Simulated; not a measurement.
# BeTe (F-43m): a sound gap and some common mistakes

How do typical input mistakes show in the output? The test case is BeTe (F-43m).

Method: DFT, PBE, plane waves, PAW; PAW set soft_1.

**1. The starting structure**

The structure is cubic, space group F-43m (No. 216). Conventional cell: a = 5.663 Å, b = 5.663 Å, c = 5.663 Å, α = 90.00°, β = 90.00°, γ = 90.00°. Nearest to Be lie 4 Te at 2.45 Å. Nearest to Te lie 4 Be at 2.45 Å. Farther neighbours and most contacts between anions are not listed.

The cell and positions are those that the Materials Project relaxed with its own functionals (PBE, PBE+U or r2SCAN), kept fixed. Spin-orbit coupling is left out unless a step names it.

**2. The sound run: PBE bands**

Levels along a band path, at the cheap level, show where the edges lie and whether the meshes to come will hold them.

The input, input.yaml:

```yaml
crystal:
  lattice:
    - [0.0, 2.8314587876, 2.8314587876]
    - [2.8314587876, 0.0, 2.8314587876]
    - [2.8314587876, 2.8314587876, 0.0]
  atoms:
    - { symbol: Be, position: [0.0, 0.0, 0.0] }
    - { symbol: Te, position: [0.75, 0.75, 0.75] }
kpoints:
  mp_grid: { grid: [8, 8, 8] }
  band_path:
    path:
      - [[0.0, 0.0, 0.0], [-0.5, -0.5, 0.0], [-0.375, -0.375, 0.25]]
      - [[-0.375, 0.0, 0.375], [0.0, 0.0, 0.0], [0.0, 0.0, 0.5], [-0.5, -0.25, 0.25], [-0.5, -0.5, 0.0]]
    npoints: 10
hamiltonian:
  xc: pbe
  pseudopotentials: { kind: paw, paw: { folder: soft_1 } }
scf:
  occupations: { method: fermi_dirac, width: 0.02 }
  n_extra_bands: 4
output:
  eigenvalues: true
  write_density: true
  write_potential: true
  elf: true
  volumetric_format: npy
```

On the command line:

```
$ dft run input.yaml --threads 3 --pin off --max-ram 92160MiB --backend cuda --events-out ev --progress --plain --runs-dir out --devices 1 --max-vram 13GiB
```

Numbers of over 12 decimals in the logs are rounded to 6 here.

The log of the run:

```text
scf.n_extra_bands = 4 over 9 filled bands (N_el = 18.0): the run solves 13 bands
GPUs: using 1 of 1 available (devices: 1).
Engine: dft, x86_64-unknown-linux-gnu
Pseudopotentials: kind: paw
Pseudopotential: Be, paw, valence charge 2, recommended cutoff 420 eV (normal), soft_1/Be.paw
Pseudopotential: Te, paw, valence charge 16, recommended cutoff 420 eV (normal), soft_1/Te.paw
Functional definition: PBE
  parameter kappa = 0.804
  parameter beta = 0.066725
  exchange = pbe_x(kappa = kappa, mu = beta*pi^2/3)
  correlation = pbe_c(beta = beta)
device memory: the entry about to start is reckoned to put 0.7 GiB on a device that reports 53.9 GiB free (of which the cap on the GPU budget leaves the run 13.0 GiB)
GPU FFT provider: cuFFT
GPU libraries: cuBLAS 13.8.2, cuFFT 12.4.0, cuSOLVER 12.3.4
Crystal: 2 atoms, lattice volume = 45.401 Å³
Basis set: ecut = 420 eV, 893 PW (Γ)
Bands: 13, of which v1, the nominal top of the filled ones, is band 9 counted from 1 (8 counted from 0)
Symmetry: 24 space group operations
Space group: F-43m (ITA 216), of the structure as read, at distance tolerance 3.6e-5 Å
k-points: 29 of 512 (time reversal used)
Non-local potential: Be, projectors of the file, l = 0: 2, l = 1: 2, l = 2: 1
Non-local potential: Te, projectors of the file, l = 0: 2, l = 1: 2, l = 2: 2, l = 3: 1
PAW form: soft (Blöchl's): semilocal exchange-correlation on the pseudo side does not see the compensation charge
PAW one-centre angular grid: Be, 110 points (default); XC on 64 Gauss nodes
PAW one-centre angular grid: Te, 590 points (default); XC on 64 Gauss nodes
Initial density: superposition of atomic densities (chi_scale 0.1, normalization cell, long waves kept (reshape's long-wave potential 0.00 eV rms))
Initial wavefunctions: pseudopotential atomic-orbital guess
GPU buffer pool allocated for 19683 grid points (all kernels)
GPU transforms: local potential and band sums: pruned to the plane-wave sphere, on 25×27×27
Functional: x = pbe(κ = 0.804, μ = 0.219515), c = pbe(β = 0.066725)
SCF iter   1: F=—  HF=-7073.662400 eV  |F-HF|=—  |Δ(HF+E_count)|=         —  Δρ=3.03e-2  dr2=4.90e-1  ethr=3.10e-3  ⟨swp⟩=7.1  Hψ=2711  notcnv=0
preconditioner: auto → none  [insulator: Δε(μ)=2.007 eV  Ē_g=10.138 eV  σ=0.020 eV  W_gap=1.00  n_scr=14 (ndim 8)  ℏωp=15.6 eV  f_vac=0.000  D(μ)=0.00/eV (n_scr^D=0)  ε∞_Penn≈3.4]
SCF iter   2: F=—  HF=-7073.541937 eV  |F-HF|=—  |Δ(HF+E_count)|=   1.20e-1  Δρ=1.22e-2  dr2=5.74e-2  ethr=2.72e-3  ⟨swp⟩=2.1  Hψ=730  notcnv=0
SCF iter   3: F=—  HF=-7073.539772 eV  |F-HF|=—  |Δ(HF+E_count)|=   2.16e-3  Δρ=2.85e-3  dr2=2.46e-3  ethr=3.19e-4  ⟨swp⟩=2.4  Hψ=615  notcnv=0
SCF iter   4: F=—  HF=-7073.540042 eV  |F-HF|=—  |Δ(HF+E_count)|=   2.69e-4  Δρ=7.36e-4  dr2=1.72e-4  ethr=1.37e-5  ⟨swp⟩=3.3  Hψ=763  notcnv=0
SCF iter   5: F=—  HF=-7073.540018 eV  |F-HF|=—  |Δ(HF+E_count)|=   2.37e-5  Δρ=1.12e-4  dr2=2.44e-6  ethr=9.53e-7  ⟨swp⟩=2.0  Hψ=492  notcnv=0
SCF iter   6: F=—  HF=-7073.540101 eV  |F-HF|=—  |Δ(HF+E_count)|=   8.29e-5  Δρ=9.49e-6  dr2=2.48e-8  ethr=5.56e-10  ⟨swp⟩=3.2  Hψ=1480  notcnv=0
SCF iter   7: F=-7073.540101 eV  HF=-7073.540101 eV  |F-HF|=7.73e-11  |Δ(HF+E_count)|=   6.03e-8  Δρ=6.97e-7  dr2=3.69e-10  ethr=1.38e-10  ⟨swp⟩=1.0  Hψ=986  notcnv=0
SCF 1 converged in 7 iterations: F = -7073.540101 eV  dr2 = 3.69e-10
[...]
device memory: the entry about to start is reckoned to put 0.8 GiB on a device that reports 44.5 GiB free (of which the cap on the GPU budget leaves the run 13.0 GiB)
NSCF: frozen V_eff on 62 k-points, pencils in batches of 32, up to order 60
SCF converged after 7 iterations
Free energy (F): -7073.540101 eV
Harris-Foulkes:  -7073.540101 eV  (|F-HF|=7.73e-11)
Internal energy: -7073.540101 eV  (E = F + TS)
E sigma→0 (E₀):  -7073.540101 eV
Fermi energy:    8.188700 eV
--- Per-component energies (eV) ---
  E_band       = -271.345913
  E_kinetic    = 191.527725
  E_local      = -1751.808191  (includes V_loc(G=0)·N_el)
  E_nonlocal   = 71.583743
  E_hartree    = 870.802694
  E_xc         = -141.328259
  E_vxc        = -120.772542  (∫ρ·V_xc dr)
  E_paw        = -4733.476686  (= ΣΔE_a)
  E_vpaw       = -403.481379  (= ΣTr[D̂ρ^β])
  E_aug_tail   = 0.000086  (compensation charges beyond the density's cutoff)
  E_ewald      = -1580.841214
  E_smearing   = -0.000000  (= −TS)
  E_closure    = 0.000000  (closes the sum)
  Σ components = -7073.540101   (vs F -7073.540101, Δ=0.00e0)
--- Band table (eV; the first three rows and the last of 29) ---
  k-point 0: bands = [... 5 lower, -5.0150, 7.1755, 7.1755, 7.1755, 10.8163, 10.8163, 10.8163, 10.8800]
  k-point 1: bands = [... 5 lower, -4.8711, 5.8844, 6.9481, 6.9481, 10.6967, 11.1523, 11.1523, 12.1979]
  k-point 2: bands = [... 5 lower, -4.4752, 3.9177, 6.5213, 6.5213, 10.4636, 11.6781, 11.6781, 14.1330]
  k-point 28: bands = [... 5 lower, -3.2090, 2.6702, 3.5758, 4.0545, 12.4729, 12.7135, 12.7670, 13.3139]
```

It took 9.4 s on 1 × NVIDIA H100 80GB HBM3 (shared by 6 runs) with 3 threads of AMD EPYC 7R13 (Zen 3), shared host; peak memory 0.89 GiB.

Reading the cycles: dr2 is the Hartree energy of the density residual (eV), the measure of convergence; HF is the Harris–Foulkes estimate of the energy, which meets the free energy F at convergence.

This step gave:

```yaml
filled_bands: 9
gap: 2.026 eV
valence_top_at: Γ
conduction_bottom_at: X
least_direct_gap: 3.641 eV
```

The gap is indirect, with the least direct gap 1.61 eV higher.

**3. Faulty input 1**

input.yaml, the sections that differ from step 2:

```yaml
kpoints:
  mp_grid: { grid: [8, 8, 8] }
  band_path:
    path:
      - [0.0, 0.0, 0.0]
      - [-0.5, -0.5, 0.0]
      - [-0.375, -0.375, 0.25]
      - [-0.375, 0.0, 0.375]
      - [0.0, 0.0, 0.5]
      - [-0.5, -0.25, 0.25]
    npoints: 1
scf:
  occupations: { method: fermi_dirac, width: 1.0 }
  n_extra_bands: 12
output:
  eigenvalues: true
# crystal, hamiltonian: as in step 2
```

The log of the run:

```text
[...]
GPUs: using 1 of 1 available (devices: 1).
[...]
GPU FFT provider: cuFFT
GPU libraries: cuBLAS 13.8.2, cuFFT 12.4.0, cuSOLVER 12.3.4
Crystal: 2 atoms, lattice volume = 45.401 Å³
Basis set: ecut = 420 eV, 893 PW (Γ)
Bands: 21, of which v1, the nominal top of the filled ones, is band 9 counted from 1 (8 counted from 0)
[... 1 set-up line left out ...]
[...]
k-points: 29 of 512 (time reversal used)
[...]
GPU buffer pool allocated for 19683 grid points (all kernels)
[...]
SCF iter   1: F=—  HF=-7074.216939 eV  |F-HF|=—  |Δ(HF+E_count)|=         —  Δρ=2.87e-2  dr2=4.80e-1  ethr=3.10e-3  ⟨swp⟩=6.9  Hψ=3665  notcnv=0
[...]
SCF iter   8: F=-7074.077424 eV  HF=-7074.077424 eV  |F-HF|=2.76e-8  |Δ(HF+E_count)|=   2.82e-7  Δρ=5.73e-6  dr2=2.87e-8  ethr=5.56e-10  ⟨swp⟩=7.4  Hψ=3030  notcnv=0
SCF 1 converged in 8 iterations: F = -7074.077424 eV  dr2 = 2.87e-8
[...]
NSCF: frozen V_eff on 6 k-points
SCF converged after 8 iterations
Free energy (F): -7074.077424 eV
[...]
Internal energy: -7072.210401 eV  (E = F + TS)
E sigma→0 (E₀):  -7073.143912 eV
Entropy (-TS):   -1.867023 eV (-933.512 meV/atom)
Fermi energy:    8.122019 eV
[...]
--- Band table (eV; the first three rows and the last of 29) ---
  k-point 0: bands = [... 5 lower, -5.1172, 7.0822, 7.0822, 7.0822, 10.7915, 10.7915, 10.7915, 10.7994, ... 8 higher]
  k-point 1: bands = [... 5 lower, -4.9744, 5.8026, 6.8591, 6.8591, 10.6504, 11.1234, 11.1234, 12.1284, ... 8 higher]
  k-point 2: bands = [... 5 lower, -4.5821, 3.8466, 6.4380, 6.4380, 10.4153, 11.6453, 11.6453, 14.0636, ... 8 higher]
  k-point 28: bands = [... 5 lower, -3.3343, 2.6170, 3.5087, 3.9912, 12.3938, 12.6819, 12.7294, 13.2616, ... 8 higher]
```

The job ended after 13 s (1 × NVIDIA H100 80GB HBM3 (shared by 6 runs) with 3 threads; peak memory 0.9 GiB; 7.7 s of CPU time).

It printed:

| Property | Result |
| --- | --- |
| Fermi energy | 8.122 eV |
| gap | 2.069 eV |
| least direct gap | 3.709 eV |

**Question.** What is wrong here?

The run ended normally, though the input holds a fault or crude settings.

The fault: smearing of electronvolts. Such a width moves electrons across the gap and changes the density. The gap by band count reads 2.07 eV against 2.03 eV.

**4. Faulty input 2**

Changes to input.yaml since step 3:

```diff
@@ -23,5 +23,8 @@
 scf:
-  occupations: { method: fermi_dirac, width: 1.0 }
-  n_extra_bands: 12
+  occupations: { method: fermi_dirac, width: 0.02 }
+  n_extra_bands: 4
+  max_iter: 60
 output:
   eigenvalues: true
+basis:
+  ecutwfc: 100
```

The log of the run:

```text
Warning: basis.ecutwfc = 100 eV is below the records' recommended 420 eV, and the density's cutoff is lower with it unless basis.ecutrho_ratio is high enough to keep the records' density cutoff: compare with a run at a higher cutoff
Warning: basis.ecutrho_ratio 4 (ecutrho = 400 eV, dense FFT grid 15×15×15): the grid does not resolve the core-correction charge of Te (measure 0.68 e/Å^2.5), Be (0.22); warned from 0.08. The energy and each atom's force then go with where the atoms sit on the grid: [figures from the program's tests cut] If this deck is also warned that a cutoff or its ratio is below what is recommended, mend that before anything bel [...]
[...]
GPUs: using 1 of 1 available (devices: 1).
[...]
GPU FFT provider: cuFFT
GPU libraries: cuBLAS 13.8.2, cuFFT 12.4.0, cuSOLVER 12.3.4
Crystal: 2 atoms, lattice volume = 45.401 Å³
Basis set: ecut = 100 eV, 113 PW (Γ)
Bands: 13, of which v1, the nominal top of the filled ones, is band 9 counted from 1 (8 counted from 0)
[... 1 set-up line left out ...]
[...]
k-points: 29 of 512 (time reversal used)
[...]
GPU buffer pool allocated for 3375 grid points (all kernels)
[...]
SCF iter   1: F=—  HF=-6872.449561 eV  |F-HF|=—  |Δ(HF+E_count)|=         —  Δρ=5.95e-1  dr2=1.15e2  ethr=3.10e-3  ⟨swp⟩=5.1  Hψ=2067  notcnv=0
[...]
SCF iter   7: F=-6794.976767 eV  HF=-6794.976767 eV  |F-HF|=4.93e-9  |Δ(HF+E_count)|=   8.69e-8  Δρ=5.23e-6  dr2=1.93e-8  ethr=5.56e-10  ⟨swp⟩=3.3  Hψ=1455  notcnv=0
SCF 1 converged in 7 iterations: F = -6794.976767 eV  dr2 = 1.93e-8
[...]
SCF converged after 7 iterations
Free energy (F): -6794.976767 eV
[...]
Internal energy: -6794.976767 eV  (E = F + TS)
E sigma→0 (E₀):  -6794.976767 eV
Fermi energy:    6.351290 eV
[...]
--- Band table (eV; the first three rows and the last of 29) ---
  k-point 0: bands = [... 5 lower, -10.0261, 4.3690, 4.3690, 4.3690, 8.3090, 12.2419, 12.2419, 12.2419]
  k-point 1: bands = [... 5 lower, -9.9602, 3.6394, 4.2930, 4.2930, 9.0124, 12.5039, 12.5281, 12.5281]
  k-point 2: bands = [... 5 lower, -9.8017, 2.3757, 4.1025, 4.1025, 9.7027, 12.8377, 12.8377, 13.1827]
  k-point 28: bands = [... 5 lower, -9.4225, 1.7418, 2.3644, 2.7411, 12.2579, 12.6107, 12.6822, 14.7880]
```

The job ended after 7.2 s (1 × NVIDIA H100 80GB HBM3 (shared by 6 runs) with 3 threads; peak memory 0.88 GiB).

It printed:

| Property | Result |
| --- | --- |
| Fermi energy | 6.351 eV |
| gap | 3.940 eV |
| least direct gap | 3.940 eV |

What is the fault?

The run ended normally, though the input holds a fault or crude settings.

The fault: cutoff far too low. The basis can't hold the pseudo-orbitals, so levels and energy are far off. The gap by band count reads 3.94 eV against 2.03 eV.

**5. Faulty input 3**

input.yaml, the sections that differ from step 4:

```yaml
kpoints:
  mp_grid: { grid: [3, 3, 3] }
scf:
  occupations: { method: fermi_dirac, width: 0.02 }
  n_extra_bands: 4
output:
  eigenvalues: true
  write_density: true
  write_potential: true
  elf: true
  volumetric_format: npy
# crystal, hamiltonian: as in step 4
# basis: removed
```

The log of the run:

```text
[...]
GPUs: using 1 of 1 available (devices: 1).
[...]
concurrent solve slots: 2 of 3 are kept, ahead of what memory takes: no pass of the eigensolver takes more rounds on 2
[...]
GPU FFT provider: cuFFT
GPU libraries: cuBLAS 13.8.2, cuFFT 12.4.0, cuSOLVER 12.3.4
Crystal: 2 atoms, lattice volume = 45.401 Å³
Basis set: ecut = 420 eV, 893 PW (Γ)
Bands: 13, of which v1, the nominal top of the filled ones, is band 9 counted from 1 (8 counted from 0)
[... 1 set-up line left out ...]
[...]
k-points: 4 of 27 (time reversal used)
[...]
GPU buffer pool allocated for 19683 grid points (all kernels)
[...]
SCF iter   1: F=—  HF=-7073.346277 eV  |F-HF|=—  |Δ(HF+E_count)|=         —  Δρ=3.20e-2  dr2=5.42e-1  ethr=3.10e-3  ⟨swp⟩=8.0  Hψ=374  notcnv=0
[...]
SCF iter   7: F=-7073.222382 eV  HF=-7073.222382 eV  |F-HF|=6.28e-10  |Δ(HF+E_count)|=   1.32e-7  Δρ=1.70e-6  dr2=8.74e-10  ethr=2.86e-10  ⟨swp⟩=1.0  Hψ=156  notcnv=0
SCF 1 converged in 7 iterations: F = -7073.222382 eV  dr2 = 8.74e-10
[...]
SCF converged after 7 iterations
Free energy (F): -7073.222382 eV
[...]
Internal energy: -7073.222382 eV  (E = F + TS)
E sigma→0 (E₀):  -7073.222382 eV
Fermi energy:    8.370908 eV
[...]
--- Band table (eV) ---
  k-point 0: bands = [... 5 lower, -4.9451, 7.2399, 7.2399, 7.2399, 10.8431, 10.8431, 10.8431, 10.9406]
  k-point 1: bands = [... 5 lower, -4.0605, 2.8545, 6.3385, 6.3385, 10.3740, 11.8439, 11.8439, 14.9750]
  k-point 2: bands = [... 5 lower, -3.7521, 3.2987, 5.0793, 5.0793, 9.5158, 10.7338, 14.9844, 14.9844]
  k-point 3: bands = [... 5 lower, -3.2698, 2.6388, 3.3482, 5.3438, 10.2703, 13.9929, 14.2265, 14.7274]
```

Run time: 4.9 s. Hardware: 1 × NVIDIA H100 80GB HBM3 (shared by 6 runs) with 3 threads; peak memory 0.89 GiB.

It printed:

* Fermi energy: 8.371 eV
* gap: 2.276 eV
* least direct gap: 3.603 eV

Question: What is the fault?

The run ended normally, though the input holds a fault or crude settings.

The fault: gap read off a coarse mesh, no band path. The gap is then the least over a few points, which may miss the edges; the density is rough too. The gap by band count reads 2.28 eV against 2.03 eV.

**6. Faulty input 4**

Changes to input.yaml since step 5:

```diff
@@ -9,3 +9,3 @@
 kpoints:
-  mp_grid: { grid: [3, 3, 3] }
+  mp_grid: { grid: [1, 1, 1] }
 hamiltonian:
@@ -18,5 +18 @@
   eigenvalues: true
-  write_density: true
-  write_potential: true
-  elf: true
-  volumetric_format: npy
```

The log of the run:

```text
[...]
GPUs: using 1 of 1 available (devices: 1).
[...]
GPU FFT provider: cuFFT
GPU libraries: cuBLAS 13.8.2, cuFFT 12.4.0, cuSOLVER 12.3.4
Crystal: 2 atoms, lattice volume = 45.401 Å³
Basis set: ecut = 420 eV, 893 PW (Γ)
Bands: 13, of which v1, the nominal top of the filled ones, is band 9 counted from 1 (8 counted from 0)
[... 1 set-up line left out ...]
[...]
k-points: 1
[...]
GPU buffer pool allocated for 19683 grid points (all kernels)
[...]
SCF iter   1: F=—  HF=-7059.288707 eV  |F-HF|=—  |Δ(HF+E_count)|=         —  Δρ=7.28e-2  dr2=3.07e0  ethr=3.10e-3  ⟨swp⟩=7.0  Hψ=88  notcnv=0
[...]
SCF iter   8: F=-7058.833539 eV  HF=-7058.833539 eV  |F-HF|=5.28e-9  |Δ(HF+E_count)|=   3.32e-8  Δρ=3.81e-6  dr2=1.18e-8  ethr=2.05e-10  ⟨swp⟩=1.0  Hψ=34  notcnv=0
SCF 1 converged in 8 iterations: F = -7058.833539 eV  dr2 = 1.18e-8
[...]
SCF converged after 8 iterations
Free energy (F): -7058.833539 eV
[...]
Internal energy: -7058.833539 eV  (E = F + TS)
E sigma→0 (E₀):  -7058.833539 eV
Fermi energy:    9.757796 eV
[...]
--- Band table (eV) ---
  k-point 0: bands = [... 5 lower, -3.9043, 8.1377, 8.1377, 8.1377, 11.3779, 11.3779, 11.3779, 11.8435]
```

Wall time 5.7 s (1 × NVIDIA H100 80GB HBM3 (shared by 6 runs) with 3 threads); peak memory 0.81 GiB.

It printed:

- Fermi energy: 9.758 eV
- gap: 3.240 eV
- least direct gap: 3.240 eV

Q: What is the fault?

The run ended normally, though the input holds a fault or crude settings.

The fault: gap read at the zone centre alone. One k point gives a poor density, and only the levels at Γ. The gap by band count reads 3.24 eV against 2.03 eV.

**7. Results**

```json
{
  "sound run": "gap 2.03 eV",
  "smearing of electronvolts": "converged, gap 2.07 eV",
  "cutoff far too low": "converged, gap 3.94 eV",
  "gap read off a coarse mesh, no band path": "converged, gap 2.28 eV",
  "gap read at the zone centre alone": "converged, gap 3.24 eV"
}
```

What this shows: 4 of the 4 faulty inputs ran to the end and printed a gap: a normal exit is no proof of a sound input, and warnings, forces and pressure in the log are worth a look.

[Paths, hosts, dates, memory and timing lines, banners, echoed tables and standing remarks are left out of the program output.]

[Logs are printed without paths, hosts, clocks, repeated set-up lines and the standing remarks that a program may print on its own settings, such as how far it seeks lower states.]

[Runs of the session that timed out or met a known fault of the program may be left out.]

[Cells called generated may have been cut or substituted from an entry of the Crystallography Open Database or the Materials Project.]

[Hosts, paths, dates, database ids (printed as entryN), source tags and the programs' standing remarks are cut or masked in the printed files.]
